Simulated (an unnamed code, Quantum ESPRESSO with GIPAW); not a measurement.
## How far relaxation moves the shieldings of CaZnF4

Shieldings are sensitive to bond lengths. How much do they change when the atoms of CaZnF4 are relaxed?

Method: DFT, PBEsol, plane-wave PAW, default files, scalar-relativistic, relaxation, in the unnamed code.

**1. Set-up**

It takes space group I4_1/a (No. 88, tetragonal). The conventional cell has a = 5.323 Å, b = 5.323 Å, c = 11.012 Å, α = 90.00°, β = 90.00°, γ = 90.00°. Zn has 4 F at 1.93 Å nearest. Nearest to Ca lie 8 F at 2.31 to 2.42 Å. F has 1 Zn at 1.93 Å and 2 Ca at 2.31 to 2.42 Å nearest. Farther neighbours and most contacts between anions are not listed.

The unnamed code does the relaxation; the shieldings come from Quantum ESPRESSO with GIPAW.

**2. A first single point**

This run solves the electrons self-consistently at fixed geometry.

Input file input.yaml:

```yaml
crystal:
  lattice:
    - [-2.6615, 2.6615, 5.506]
    - [2.6615, -2.6615, 5.506]
    - [2.6615, 2.6615, -5.506]
  atoms:
    - { symbol: Zn, position: [0.75, 0.25, 0.5] }
    - { symbol: Zn, position: [0.0, 0.0, 0.0] }
    - { symbol: Ca, position: [0.25, 0.75, 0.5] }
    - { symbol: Ca, position: [0.5, 0.5, 0.0] }
    - { symbol: F, position: [0.173, 0.748, 0.105] }
    - { symbol: F, position: [0.818, 0.423, 0.925] }
    - { symbol: F, position: [0.643, 0.068, 0.895] }
    - { symbol: F, position: [0.498, 0.893, 0.075] }
    - { symbol: F, position: [0.577, 0.502, 0.395] }
    - { symbol: F, position: [0.932, 0.827, 0.575] }
    - { symbol: F, position: [0.107, 0.182, 0.605] }
    - { symbol: F, position: [0.252, 0.357, 0.425] }
kpoints:
  mp_grid: { grid: [5, 5, 5] }
scf:
  occupations: { method: fermi_dirac, width: 0.02 }
hamiltonian:
  xc: pbesol
output:
  forces: true
  stress: true
  efg: { quadrupole_moments_barn: { Zn: 0.122, Ca: -0.0408 } }
```

Command:

```bash
$ dft run input.yaml --threads 4 --pin off --max-ram 8192MiB --backend cpu --events-out ev --progress --plain --runs-dir out
```

Numbers of over 12 decimals in the logs are rounded to 6 here.

Output:

```text
Engine: dft, aarch64-unknown-linux-gnu
Pseudopotentials: kind: paw
Pseudopotential: Zn, paw, valence charge 12, recommended cutoff 420 eV (normal), Zn.paw
Pseudopotential: Ca, paw, valence charge 10, recommended cutoff 420 eV (normal), Ca.paw
Pseudopotential: F, paw, valence charge 7, recommended cutoff 420 eV (normal), F.paw
Functional definition: PBEsol
  exchange = pbesol_x
  correlation = pbesol_c
Crystal: 12 atoms, lattice volume = 156.009 Å³
Basis set: ecut = 420 eV, 3027 PW (Γ), exchange–correlation on 90×90×90 points (8 copies of the dense FFT grid, shifted against one another)
Bands: 62, of which v1, the nominal top of the filled ones, is band 50 counted from 1 (49 counted from 0)
Symmetry: 8 space group operations
Space group: I41/a (ITA 88), of the structure as read, at distance tolerance 5.4e-5 Å
k-points: 21 of 125
Non-local potential: Zn, projectors of the file, l = 0: 2, l = 1: 2, l = 2: 3, l = 3: 1
Non-local potential: Ca, projectors of the file, l = 0: 3, l = 1: 2, l = 2: 2
Non-local potential: F, projectors of the file, l = 0: 2, l = 1: 2, l = 2: 1
PAW form: soft (Blöchl's): semilocal exchange-correlation on the pseudo side does not see the compensation charge
PAW frozen core: Zn, regenerated for the run's functional, and the local potential with it (the file was generated under x = pbe(κ = 0.804, μ = 0.219515), c = pbe(β = 0.066725))
PAW frozen core: Ca, regenerated for the run's functional, and the local potential with it (the file was generated under x = pbe(κ = 0.804, μ = 0.219515), c = pbe(β = 0.066725))
PAW frozen core: F, regenerated for the run's functional, and the local potential with it (the file was generated under x = pbe(κ = 0.804, μ = 0.219515), c = pbe(β = 0.066725))
PAW one-centre angular grid: Zn, 590 points (default); XC on 64 Gauss nodes
PAW one-centre angular grid: Ca, 110 points (default); XC on 64 Gauss nodes
PAW one-centre angular grid: F, 110 points (default); XC on 64 Gauss nodes
Initial density: superposition of atomic densities (neutral atoms: chi_scale 0, normalization atom), corrected by the library's trained network
Initial wavefunctions: pseudopotential atomic-orbital guess
Functional: x = pbesol(κ = 0.804, μ = 0.123457), c = pbesol(β = 0.046)
SCF iter   1: F=—  HF=-16567.773979 eV  |F-HF|=—  |Δ(HF+E_count)|=         —  Δρ=1.55e-2  dr2=2.33e-1  ethr=1.77e-3  ⟨swp⟩=8.1  Hψ=6072  notcnv=0  defer=19
preconditioner: auto → Resta (q_TF=auto, 2.533 Å⁻¹)  ε∞=4.3  [insulator: Δε(μ)=5.074 eV  Ē_g=15.957 eV  σ=0.020 eV  W_gap=1.00  n_scr=36 (ndim 8)  ℏωp=29.1 eV  f_vac=0.100  D(μ)=0.00/eV (n_scr^D=0)  ε∞_Penn≈4.3]
SCF iter   2: F=—  HF=-16567.707434 eV  |F-HF|=—  |Δ(HF+E_count)|=   6.65e-2  Δρ=2.47e-3  dr2=3.43e-3  ethr=2.33e-4  ⟨swp⟩=2.2  Hψ=2538  notcnv=0  defer=135
SCF iter   3: F=—  HF=-16567.707233 eV  |F-HF|=—  |Δ(HF+E_count)|=   2.01e-4  Δρ=1.04e-3  dr2=1.07e-3  ethr=3.43e-6  ⟨swp⟩=2.0  Hψ=2190  notcnv=0  defer=72
automatic band count: iteration 3 solves 59 bands in place of 62: the levels show a gap, and the empty bands left out lie too high to hold charge; the band table lists the bands solved (type scf.n_extra_bands for more)
SCF iter   4: F=—  HF=-16567.707448 eV  |F-HF|=—  |Δ(HF+E_count)|=   2.15e-4  Δρ=2.70e-4  dr2=7.87e-5  ethr=1.07e-6  ⟨swp⟩=2.0  Hψ=2333  notcnv=0  defer=72
SCF iter   5: F=—  HF=-16567.707432 eV  |F-HF|=—  |Δ(HF+E_count)|=   1.57e-5  Δρ=1.29e-4  dr2=1.48e-5  ethr=7.87e-8  ⟨swp⟩=2.0  Hψ=1881  notcnv=0  defer=72
SCF iter   6: F=—  HF=-16567.707429 eV  |F-HF|=—  |Δ(HF+E_count)|=   3.32e-6  Δρ=2.66e-5  dr2=1.19e-6  ethr=1.48e-8  ⟨swp⟩=2.0  Hψ=1881  notcnv=0  defer=72
SCF iter   7: F=-16567.707432 eV  HF=-16567.707432 eV  |F-HF|=1.59e-7  |Δ(HF+E_count)|=   3.01e-6  Δρ=5.55e-6  dr2=6.51e-8  ethr=1.00e-10  ⟨swp⟩=2.2  Hψ=4599  notcnv=0
SCF 1 converged in 7 iterations: F = -16567.707432 eV  dr2 = 6.51e-8
[...]
SCF converged after 7 iterations
Free energy (F): -16567.707432 eV
Harris-Foulkes:  -16567.707432 eV  (|F-HF|=1.59e-7)
Internal energy: -16567.707432 eV  (E = F + TS)
E sigma→0 (E₀):  -16567.707432 eV
Fermi energy:    5.390717 eV
--- Per-component energies (eV) ---
  E_band       = -518.792403
  E_kinetic    = 2465.911300
  E_local      = -9506.285738  (includes V_loc(G=0)·N_el)
  E_nonlocal   = 1968.421007
  E_hartree    = 3640.960546
  E_xc         = -1168.836294
  E_vxc        = -1253.041027  (∫ρ·V_xc dr)
  E_paw        = -6820.834472  (= ΣΔE_a)
  E_vpaw       = -1475.741101  (= ΣTr[D̂ρ^β])
  E_aug_tail   = 0.015611  (compensation charges beyond the density's cutoff)
  E_ewald      = -7149.231232
  E_core_change = 2.171840  (= ΣΔE_core)
  E_smearing   = -0.000000  (= −TS)
  E_closure    = -0.000000  (closes the sum)
  Σ components = -16567.707432   (vs F -16567.707432, Δ=0.00e0)
--- Forces (eV/Å), atoms counted from 1 ---
  atom   1  Zn     0.00000000     0.00000000     0.00000000
  atom   2  Zn    -0.00000000     0.00000000     0.00000000
  atom   3  Ca    -0.00000000     0.00000000     0.00000000
  atom   4  Ca     0.00000000     0.00000000     0.00000000
  atom   5  F     -0.14232925    -0.05310327     0.16467673
  atom   6  F     -0.05310327     0.14232925     0.16467673
  atom   7  F      0.14232925     0.05310327     0.16467673
  atom   8  F      0.05310327    -0.14232925     0.16467673
  atom   9  F      0.14232925     0.05310327    -0.16467673
  atom  10  F      0.05310327    -0.14232925    -0.16467673
  atom  11  F     -0.14232925    -0.05310327    -0.16467673
  atom  12  F     -0.05310327     0.14232925    -0.16467673
  max |Σ_I F_I| component: 2.78e-17 eV/Å
--- Stress (GPa, compression-positive) ---
       -2.049413      -0.000000       0.000000
        0.000000      -2.049413       0.000000
        0.000000       0.000000      -1.257279
  P = ⅓ Tr σ = -1.7854 GPa (-17.854 kbar)
--- PAW observables at the nuclei: V_zz in 10²¹ V/m², potentials from the cell's mean, atoms counted from 1 ---
  atom   1  Zn V_zz =    +2.388228   η = 0.0000   by run symmetry: allowed   C_q = +7.0451 MHz
            electrostatic potential = -3941.355574 V   contact ρ = none
  atom   2  Zn V_zz =    +2.388228   η = 0.0000   by run symmetry: allowed   C_q = +7.0451 MHz
            electrostatic potential = -3941.355574 V   contact ρ = none
  atom   3  Ca V_zz =    -2.106737   η = 0.0000   by run symmetry: allowed   C_q = +2.0784 MHz
            electrostatic potential = -2213.637858 V   contact ρ = none
  atom   4  Ca V_zz =    -2.106737   η = 0.0000   by run symmetry: allowed   C_q = +2.0784 MHz
            electrostatic potential = -2213.637858 V   contact ρ = none
  atom   5  F  V_zz =    +7.422632   η = 0.3136   by run symmetry: allowed
            electrostatic potential = -736.703768 V   contact ρ = none
  atom   6  F  V_zz =    +7.422632   η = 0.3136   by run symmetry: allowed
            electrostatic potential = -736.703768 V   contact ρ = none
  atom   7  F  V_zz =    +7.422632   η = 0.3136   by run symmetry: allowed
            electrostatic potential = -736.703768 V   contact ρ = none
  atom   8  F  V_zz =    +7.422632   η = 0.3136   by run symmetry: allowed
            electrostatic potential = -736.703768 V   contact ρ = none
  atom   9  F  V_zz =    +7.422632   η = 0.3136   by run symmetry: allowed
            electrostatic potential = -736.703768 V   contact ρ = none
  atom  10  F  V_zz =    +7.422632   η = 0.3136   by run symmetry: allowed
            electrostatic potential = -736.703768 V   contact ρ = none
  atom  11  F  V_zz =    +7.422632   η = 0.3136   by run symmetry: allowed
            electrostatic potential = -736.703768 V   contact ρ = none
  atom  12  F  V_zz =    +7.422632   η = 0.3136   by run symmetry: allowed
            electrostatic potential = -736.703768 V   contact ρ = none
```

Run time: 3.5 s. Hardware: 4 threads of Arm Neoverse V2, shared host; peak memory 0.64 GiB.

Reading the cycles: dr2 is the Hartree energy of the density residual (eV), the measure of convergence; HF is the Harris–Foulkes estimate of the energy, which meets the free energy F at convergence.

| Item | Value |
| --- | --- |
| free energy | -16567.7074 eV |
| Fermi energy | 5.391 eV |
| gap by band count | 5.198 eV |
| electrons | 100 |
| symmetry operations | 8 |
| pressure | -1.785 GPa |

Forces of up to 0.22 eV/Å remain, so this geometry is not at rest at this level. At -1.8 GPa the cell is away from the equilibrium volume of this level: left free, it would shrink.

**3. Relaxation**

The atoms that the input leaves free are moved downhill until their forces fall under the threshold; the cell stays fixed.

input.yaml: that of step 2 with these lines changed.

```diff
@@ -19,10 +19,11 @@
 kpoints:
-  mp_grid: { grid: [5, 5, 5] }
+  mp_grid: { grid: [4, 4, 4] }
 scf:
-  occupations: { method: fermi_dirac, width: 0.02 }
+  occupations: { method: fixed }
 hamiltonian:
   xc: pbesol
+relax:
+  f_tol: 0.015
+  max_steps: 80
 output:
   forces: true
-  stress: true
-  efg: { quadrupole_moments_barn: { Zn: 0.122, Ca: -0.0408 } }
```

Output:

```text
[...]
Crystal: 12 atoms, lattice volume = 156.009 Å³
Basis set: ecut = 420 eV, 3027 PW (Γ), exchange–correlation on 90×90×90 points (8 copies of the dense FFT grid, shifted against one another)
Bands: 62, of which v1, the nominal top of the filled ones, is band 50 counted from 1 (49 counted from 0)
[... 1 set-up line as in the run before ...]
[...]
k-points: 14 of 64
[...]
SCF iter   1: F=—  HF=-16567.774234 eV  |F-HF|=—  |Δ(HF+E_count)|=         —  Δρ=1.54e-2  dr2=2.31e-1  ethr=1.77e-3  ⟨swp⟩=5.2  Hψ=2982  notcnv=0  defer=140
[...]
SCF iter   6: F=-16567.707810 eV  HF=-16567.707807 eV  |F-HF|=2.92e-6  |Δ(HF+E_count)|=   3.29e-6  Δρ=3.09e-5  dr2=1.43e-6  ethr=5.62e-9  ⟨swp⟩=4.0  Hψ=2756  notcnv=0
SCF 1 converged in 6 iterations: F = -16567.707810 eV  dr2 = 1.43e-6
[...]
relax step   1: F+E_penalty+E_count = -16567.70780988 eV  Δ(F+E_penalty+E_count) = +0.000e0 eV  max|allowed force component| = 1.647e-1 eV/Å  Δτ_max = 0.0000 Å  (6 SCF iters, dr2 threshold 5.63e-6 eV, accepted)
[...]
relax step   2: F+E_penalty+E_count = -16567.74856162 eV  Δ(F+E_penalty+E_count) = -4.075e-2 eV  max|allowed force component| = 1.089e-1 eV/Å  Δτ_max = 0.0289 Å  (5 SCF iters, dr2 threshold 1.69e-6 eV, accepted)
[...]
relax step   3: F+E_penalty+E_count = -16567.77970519 eV  Δ(F+E_penalty+E_count) = -3.114e-2 eV  max|allowed force component| = 1.313e-1 eV/Å  Δτ_max = 0.0807 Å  (7 SCF iters, dr2 threshold 7.41e-7 eV, accepted)
[...]
relax step   4: F+E_penalty+E_count = -16567.79063216 eV  Δ(F+E_penalty+E_count) = -1.093e-2 eV  max|allowed force component| = 1.111e-2 eV/Å  Δτ_max = 0.0320 Å  (5 SCF iters, dr2 threshold 7.54e-6 eV, accepted)
[...]
relax step   5: F+E_penalty+E_count = -16567.79063300 eV  Δ(F+E_penalty+E_count) = -8.338e-7 eV  max|allowed force component| = 1.116e-2 eV/Å  Δτ_max = 0.0000 Å  (4 SCF iters, accepted)
SCF converged after 4 iterations
Free energy (F): -16567.790633 eV
[...]
Internal energy: -16567.790633 eV  (E = F + TS)
E sigma→0 (E₀):  -16567.790633 eV
Fermi energy:    2.885587 eV
[...]
--- Forces (eV/Å), atoms counted from 1 ---
  atom   1  Zn     0.00000000     0.00000000     0.00000000
  atom   2  Zn    -0.00000000     0.00000000     0.00000000
  atom   3  Ca    -0.00000000     0.00000000     0.00000000
  atom   4  Ca     0.00000000     0.00000000     0.00000000
  atom   5  F     -0.01116280    -0.00948072     0.00383009
  atom   6  F     -0.00948072     0.01116280     0.00383009
  atom   7  F      0.01116280     0.00948072     0.00383009
  atom   8  F      0.00948072    -0.01116280     0.00383009
  atom   9  F      0.01116280     0.00948072    -0.00383009
  atom  10  F      0.00948072    -0.01116280    -0.00383009
  atom  11  F     -0.01116280    -0.00948072    -0.00383009
  atom  12  F     -0.00948072     0.01116280    -0.00383009
  max |Σ_I F_I| component: 1.73e-18 eV/Å
--- Relaxed structure (5 steps of the walk, 5 accepted, 0 SCFs on fresh bases) ---
  F+E_penalty+E_count = -16567.79063300 eV   max|allowed force component| = 1.116e-2 eV/Å
  atoms:
    - { symbol: Zn, position: [0.75, 0.25, 0.5] }
    - { symbol: Zn, position: [-2.2226527572083753e-19, -3.8521130953417645e-19, -1.0863068920889255e-19] }
    - { symbol: Ca, position: [0.25, 0.75, 0.5] }
    - { symbol: Ca, position: [0.5, 0.5, -1.0863068920889272e-19] }
    - { symbol: F, position: [0.177938, 0.740267, 0.091538] }
    - { symbol: F, position: [0.836400, 0.427938, 0.937671] }
    - { symbol: F, position: [0.648729, 0.086400, 0.908462] }
    - { symbol: F, position: [0.490267, 0.898729, 0.062329] }
    - { symbol: F, position: [0.572062, 0.509733, 0.408462] }
    - { symbol: F, position: [0.913600, 0.822062, 0.562329] }
    - { symbol: F, position: [0.101271, 0.163600, 0.591538] }
    - { symbol: F, position: [0.259733, 0.351271, 0.437671] }
```

Run time: 6.9 s. Hardware: 4 threads; peak memory 0.58 GiB; 26 s of CPU time.

Relaxation path:

```tsv
step	energy less that of the first step (eV)	largest force component (eV/Å)
1	0.0000	0.1647
2	-0.0408	0.1089
3	-0.0719	0.1313
4	-0.0828	0.0111
5	-0.0828	0.0112
```

The run keeps the 8 symmetry operations that it works with, so distortions that break them were not tested.

The atoms that moved most (Å):

```tsv
atom	dx	dy	dz	length
F11	-0.070	-0.002	-0.059	0.091
F12	-0.002	0.070	-0.059	0.091
F5	-0.070	-0.002	0.059	0.091
F10	0.002	-0.070	-0.059	0.091
F7	0.070	0.002	0.059	0.091
F6	-0.002	0.070	0.059	0.091
F8	0.002	-0.070	0.059	0.091
F9	0.070	0.002	-0.059	0.091
```

The relaxed structure:

```cif
data_structure
_symmetry_space_group_name_H-M 'P 1'
_symmetry_Int_Tables_number 1
_cell_length_a 6.6696
_cell_length_b 6.6696
_cell_length_c 6.6696
_cell_angle_alpha 132.962
_cell_angle_beta 132.962
_cell_angle_gamma 68.713
_cell_volume 156.01
loop_
_atom_site_label
_atom_site_type_symbol
_atom_site_fract_x
_atom_site_fract_y
_atom_site_fract_z
_atom_site_occupancy
Zn1 Zn 0.75000 0.25000 0.50000 1
Zn2 Zn 0.00000 0.00000 0.00000 1
Ca3 Ca 0.25000 0.75000 0.50000 1
Ca4 Ca 0.50000 0.50000 0.00000 1
F5 F 0.17794 0.74027 0.09154 1
F6 F 0.83640 0.42794 0.93767 1
F7 F 0.64873 0.08640 0.90846 1
F8 F 0.49027 0.89873 0.06233 1
F9 F 0.57206 0.50973 0.40846 1
F10 F 0.91360 0.82206 0.56233 1
F11 F 0.10127 0.16360 0.59154 1
F12 F 0.25973 0.35127 0.43767 1
```

The relaxation ends 6.9 meV an atom lower, with a largest force component of 0.011 eV/Å.

**4. Shieldings on the relaxed structure**

The current that a uniform magnetic field induces gives the shielding at each nucleus.

pw.x and gipaw.x (a patched development version of Quantum ESPRESSO), PBEsol, 55 Ry, mesh 4×4×4.

Input file nmr.in:

```
&inputgipaw
  job = 'nmr'
  prefix = 'x'
  tmp_dir = './tmp/'
  restart_mode = 'from_scratch'
  verbosity = 'low'
  q_gipaw = 0.01
  spline_ps = .true.
  conv_threshold = 1.0d-14
  use_nmr_macroscopic_shape = .false.
  pawproj(1) = .true.
  pawproj(2) = .true.
  pawproj(3) = .true.
/
```

Command:

```bash
$ mpirun -np 4 gipaw.x -in nmr.in > nmr.out
```

Output:

```text
[a note of our patched build left out]

     Parallelizing q-star over 1 images

     IMPORTANT: XC functional enforced from input :
     Exchange-correlation= PBESOL
                           (   1   4  10   8   0   0   0)
     Any further DFT definition will be discarded
     Please, verify this is what you really want

     Check: negative core charge=   -0.000003
     scalapack distributed-memory algorithm (size of sub-group:  2*  2 procs)
[...]
projs nearly linearly dependent: l=0  n1,n2= 1, 2  s=  0.99168239
[...]
alpha_pv=     72.2763 eV

     spline_ps is .false., expect some extrapolation errors

     q-space interpolation up to    66.00 Rydberg

     GIPAW job: nmr
     NMR macroscopic correction: no
[...]
Computing the magnetic susceptibility     isolve=0    ethr=  0.1000E-13
     Starting from scratch
     k-point #    1 of    14      pool #  1
[...]
End of magnetic susceptibility calculation

     f-sum rule (1st term):
[...]
Atom  3  Ca  pos: (  0.399051  0.000000  0.412770)  Total sigma:        1133.28
[...]
Ca      3    anisotropy:      2.19    eta:    0.0000
[...]
Atom  4  Ca  pos: (  0.000000  0.000000  0.825540)  Total sigma:        1133.28
[...]
Atom  5  F   pos: (  0.260926 -0.187870  0.682446)  Total sigma:         284.60
[...]
F       5    anisotropy:     42.77    eta:    0.7487
[...]
Atom  6  F   pos: (  0.211181  0.537176  0.269676)  Total sigma:         284.60
[...]
Atom  7  F   pos: (  0.138125  0.586921 -0.143094)  Total sigma:         284.60
[...]
Atom  8  F   pos: (  0.187870 -0.138125  1.095216)  Total sigma:         284.60
[...]
Atom  9  F   pos: (  0.138125  0.187870  0.555864)  Total sigma:         284.60
[...]
Atom 10  F   pos: (  0.187870  0.260926  0.968634)  Total sigma:         284.60
[...]
Atom 11  F   pos: (  0.260926  0.211181 -0.269676)  Total sigma:         284.60
[...]
Atom 12  F   pos: (  0.211181  0.138125  0.143094)  Total sigma:         284.60
[...]
```

Before and after:

```tsv
site	atom no.	mean bond before (Å)	after (Å)	σ_iso before (ppm)	after (ppm)
Zn	1	1.934	1.935	1741.1	1744.2
Ca	3	2.364	2.362	1132.4	1133.3
F	5	2.221	2.220	284.4	284.6
```

**5. Results**

```json
{"σ_iso of Zn": "1744 ppm", "σ_iso of Ca": "1133 ppm", "σ_iso of F": "284.6 ppm"}
```

The largest change of shielding is +3.0 ppm, on Zn. The largest move of an atom is 0.091 Å in the cell's frame. Semilocal functionals place the empty 3d states of Ca too low, which is known to deshield neighbouring F too much. This build of gipaw.x prints that it is not audited and that its numbers are no references by themselves. The session's other runs are not shown; 0 of its 10 runs failed.

[Banner, clock, file and message-heading lines were taken out of the pw.x and gipaw.x logs.]

[Logs are printed without paths, hosts, clocks, repeated set-up lines and the standing remarks that a program may print on its own settings, such as how far it seeks lower states.]

[Hosts, paths, dates, database ids (printed as entryN), source tags and the programs' standing remarks are cut or masked in the printed files.]

[This study's Quantum ESPRESSO runs used a patched development version (8.0dev).]
